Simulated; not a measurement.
# Screened on-site repulsion U and Hund's J for the Cr t₂g and F p model of CrF₆

**Wanted:** the static on-site repulsion $U$ and Hund exchange $J$ of the Cr t₂g orbitals, for a lattice model of CrF₆ that treats the Cr t₂g and F p bands explicitly.

CrF₆ is not an established compound, and the R-3 crystal considered here is hypothetical. Its cell holds one octahedral CrF₆ unit. Chromium is formally d⁰, so the t₂g bands are nominally empty. The model's $U$ sets the cost of putting two electrons on one Cr site, and with it how far band theory can be trusted once charge moves from fluorine to chromium.

## Model

In the constrained random-phase approximation (constrained RPA),

$$U=\langle\phi\phi|\varepsilon_r^{-1}v|\phi\phi\rangle ,$$

where $v$ is the bare Coulomb interaction and $\varepsilon_r$ leaves out transitions inside the target bands. Excitations from F p to Cr t₂g therefore do not screen, since the lattice model will treat them itself. Those from F p to Cr e_g do.

Two approximations make this tractable by hand. The orbital density is taken as a Gaussian with form factor $|f(q)|^2=e^{-\sigma^2q^2}$, and the crystal as a homogeneous medium, so that screening depends on the wavenumber $q$ alone. Then

$$U=\frac{2}{\pi}\frac{e^2}{4\pi\varepsilon_0}\int_0^\infty |f(q)|^2\,\varepsilon_r^{-1}(q)\,dq .$$

Without screening the integral gives

$$V_0=\frac{e^2/4\pi\varepsilon_0}{\sqrt{\pi}\,\sigma}.$$

Thus $U/V_0$ is an average of $\varepsilon_r^{-1}(q)$ with positive weight. Because $\varepsilon_r^{-1}(q)$ rises from its long-wave value to one, a homogeneous medium must give a $U$ above $V_0/\varepsilon_r(0)$.

| quantity | symbol | value | unit | origin |
| --- | --- | --- | --- | --- |
| volume of the cell | $V$ | 87.35 | Å³ | from the cell |
| valence electrons in the cell: 1 Cr × 6 + 6 F × 7 | $N$ | 48 | – | counted from the periodic table |
| bare on-site repulsion, mean over the orbitals of the metal shell | $V_0$ | 22.78 | eV | computed [1] |
| bare Hund exchange | $J_0$ | 0.881 | eV | computed [1] |
| long-wave limit of the constrained inverse dielectric function | $\varepsilon_r^{-1}(0)$ | 0.486 | – | computed [1] |

[1] Computed: unnamed code, constrained RPA on LDA, plane waves, PAW.

Constants: $\hbar^2/2m_0$ = 3.81 eV Å²; $e^2/4\pi\varepsilon_0$ = 14.4 eV Å; $a_B$ = 0.52918 Å.

## Repulsion

The long-wave dielectric constant and the simple division are

$$\varepsilon_r(0)=\frac{1}{0.486}=2.06,\qquad U^{(0)}=22.78\ \text{eV}\times0.486=11.1\ \text{eV}.$$

For the wavenumber-dependent model, the bare repulsion fixes the orbital width:

$$\sigma=\frac{14.4\ \text{eV Å}}{\sqrt{\pi}\times22.78\ \text{eV}}=0.3566\ \text{Å}.$$

The valence-electron density gives the plasma energy and the Thomas-Fermi wavenumber:

$$n=\frac{N}{V}=\frac{48}{87.35\ \text{Å}^3}=0.5495\ \text{Å}^{-3},$$

$$\hbar\omega_p=\sqrt{8\pi n\,\frac{e^2}{4\pi\varepsilon_0}\,\frac{\hbar^2}{2m_0}}=\sqrt{13.81\ \text{Å}^{-3}\times14.4\ \text{eV Å}\times3.81\ \text{eV Å}^2}=27.53\ \text{eV},$$

$$q_{TF}=\sqrt{\frac{4(3\pi^2n)^{1/3}}{\pi a_B}}=\sqrt{\frac{4\times(16.27\ \text{Å}^{-3})^{1/3}}{1.662\ \text{Å}}}=2.469\ \text{Å}^{-1}.$$

A single-pole interpolation joins the long-wave limit to the free-electron behaviour at large $q$:

$$\varepsilon(q)=1+\left[\frac{1}{\varepsilon_r(0)-1}+\frac{q^2}{q_{TF}^2}+\left(\frac{\hbar^2q^2/2m_0}{\hbar\omega_p}\right)^2\right]^{-1}.$$

The integral is evaluated by the midpoint rule, with intervals of 0.5 Å⁻¹.

form factor and single-pole inverse dielectric function at the centres of intervals of 0.5 1/Å (from the two formulas):

| q (1/Å) | exp(−σ²q²) | 1/ε(q) | product |
| --- | --- | --- | --- |
| 0.25 | 0.992 | 0.488 | 0.484 |
| 0.75 | 0.931 | 0.510 | 0.475 |
| 1.25 | 0.820 | 0.555 | 0.455 |
| 1.75 | 0.677 | 0.619 | 0.419 |
| 2.25 | 0.525 | 0.694 | 0.365 |
| 2.75 | 0.382 | 0.766 | 0.293 |
| 3.25 | 0.261 | 0.828 | 0.216 |
| 3.75 | 0.167 | 0.876 | 0.147 |
| 4.25 | 0.101 | 0.910 | 0.0915 |
| 4.75 | 0.0567 | 0.935 | 0.0531 |
| 5.25 | 0.0300 | 0.952 | 0.0286 |
| 5.75 | 0.0149 | 0.965 | 0.0144 |
| 6.25 | 0.00696 | 0.973 | 0.00677 |
| 6.75 | 0.00305 | 0.980 | 0.00299 |
| 7.25 | 0.00125 | 0.984 | 0.00123 |

The last column adds up to 3.05, so

$$U^{(1)}=\frac{2}{\pi}\times14.4\ \text{eV Å}\times3.05\times0.5\ \text{Å}^{-1}=14.0\ \text{eV}.$$

## Hund's exchange

$J$ is the self-interaction of the overlap density $\phi_i\phi_j$ of two different orbitals. These are orthogonal, so this density has no net charge and its form factor vanishes at $q=0$, where screening is strongest.

For a multipole of order $l$, take $|f|^2\propto q^{2l}e^{-\sigma^2q^2}$. Setting the derivative to zero puts the peak at $q=\sqrt{l}/\sigma$. The reference value, for $l=1$, is

$$q_J=\frac{1}{\sigma}=\frac{1}{0.3566\ \text{Å}}=2.80\ \text{Å}^{-1}.$$

The product of two different d orbitals contains only $l=2$ and $l=4$. The estimate uses $2q_J$, the peak for $l=4$:

$$\frac{1}{2.06-1}+\left(\frac{2\times2.80}{2.469}\right)^2=6.088,$$

$$\left(\frac{3.81\ \text{eV Å}^2\times(2\times2.80\ \text{Å}^{-1})^2}{27.53\ \text{eV}}\right)^2=4.340^2=18.84,$$

$$J^{(1)}=\frac{J_0}{\varepsilon(2q_J)}=\frac{0.881\ \text{eV}}{1+1/(6.088+18.84)}=0.85\ \text{eV}.$$

| step | symbol | value | unit |
| --- | --- | --- | --- |
| valence-electron density | $n$ | 0.5495 | 1/Å³ |
| free-electron plasma energy | $\hbar\omega_p$ | 27.53 | eV |
| width parameter of the orbital | $\sigma$ | 0.3566 | Å |
| long-wave dielectric constant | $\varepsilon_r(0)$ | 2.06 | – |
| simple division | $U^{(0)}$ | 11.1 | eV |
| Thomas-Fermi wavenumber | $q_{TF}$ | 2.469 | 1/Å |
| sum of the products | $\sum$ | 3.05 | – |
| homogeneous model | $U^{(1)}$ | 14.0 | eV |
| wavenumber at which q²exp(−σ²q²) peaks | $q_J$ | 2.80 | 1/Å |
| J screened by the model at twice that wavenumber | $J^{(1)}$ | 0.85 | eV |

| quantity | estimate | reference | unit | estimate less reference |
| --- | --- | --- | --- | --- |
| simple division, against the constrained-RPA U | 11.1 | 9.23 (a) | eV | +1.87 (+20 %) |
| homogeneous model, against the same | 14.0 | 9.23 (a) | eV | +4.77 (+52 %) |
| J, against the constrained-RPA J | 0.85 | 0.72 (a) | eV | +0.130 (+18.1 %) |

(a) Full calculation, as in [1].

## Answer and its doubt

For the t₂g and F p model, the values to use are the constrained-RPA ones, $U=9.23$ eV and $J=0.72$ eV. Screening cuts the repulsion by a factor of about 2.5, but takes less than a fifth off the exchange. The bare integrals and the long-wave constant come from the same calculation as these references, so the comparison tests the treatment of screening, together with the assumed form factors, and not the bare integrals.

Simple division is 20 % too high, and the more careful wavenumber dependence makes the miss 52 %. The better showing of the simple division rests on cancelling errors: it applies long-wave screening at short distances too, which partly replaces local screening that it lacks.

The inequality above shows where the fault lies. The computed $U$ is below $V_0/\varepsilon_r(0)$, which no homogeneous medium with a rising $\varepsilon_r^{-1}(q)$ can reach, whatever the orbital's form factor. The response must depend on position within the cell. A likely mechanism is the covalent Cr–F bond: charge added to t₂g raises the e_g level of the same chromium atom, and bonding electrons shift back towards fluorine through the F p to e_g transitions. The cell average dilutes this response with the space between the CrF₆ units.

That shift of charge answers a net charge on chromium, which the overlap density lacks, so $J$ largely escapes it. The estimate of $J$ is nevertheless 18 % high. Part of this comes from the choice of $2q_J$. The $l=2$ peak lies near 4 Å⁻¹, where the tabulated inverse dielectric function is about 0.9; using it would bring $J$ to roughly 0.8 eV and remove about half the miss. Local response to the non-spherical density probably accounts for much of the rest.

The values belong to this choice of orbitals and energy window. A model with t₂g bands alone needs a smaller $U$, because F p to t₂g transitions then screen as well and the orbitals spread onto fluorine. The static $U$ also fails for processes near or above the plasmon energy, where the interaction rises towards $V_0$.

## What would do better

A measured refractive index, if a sample could be made, would test the full dielectric response but not the constrained one directly. The next calculation should be constrained RPA on quasiparticle energies in place of LDA ones. LDA usually places empty states too close to filled ones, which makes the crystal too polarizable; wider separations would raise $U$ and, more weakly, $J$. Including electron–hole attraction in the screening would then take back part of that rise.

Cost of the run (SCF and constrained RPA, LDA, CrF6, 7 atoms, k-mesh 6×6×6, cutoff 420 eV, screening k-mesh 4×4×4): 5.6 min of wall time on 4 threads of AMD EPYC 9R45 (Zen 5), shared host.

[Starting structures of one or more of these runs were taken from the Materials Project.]
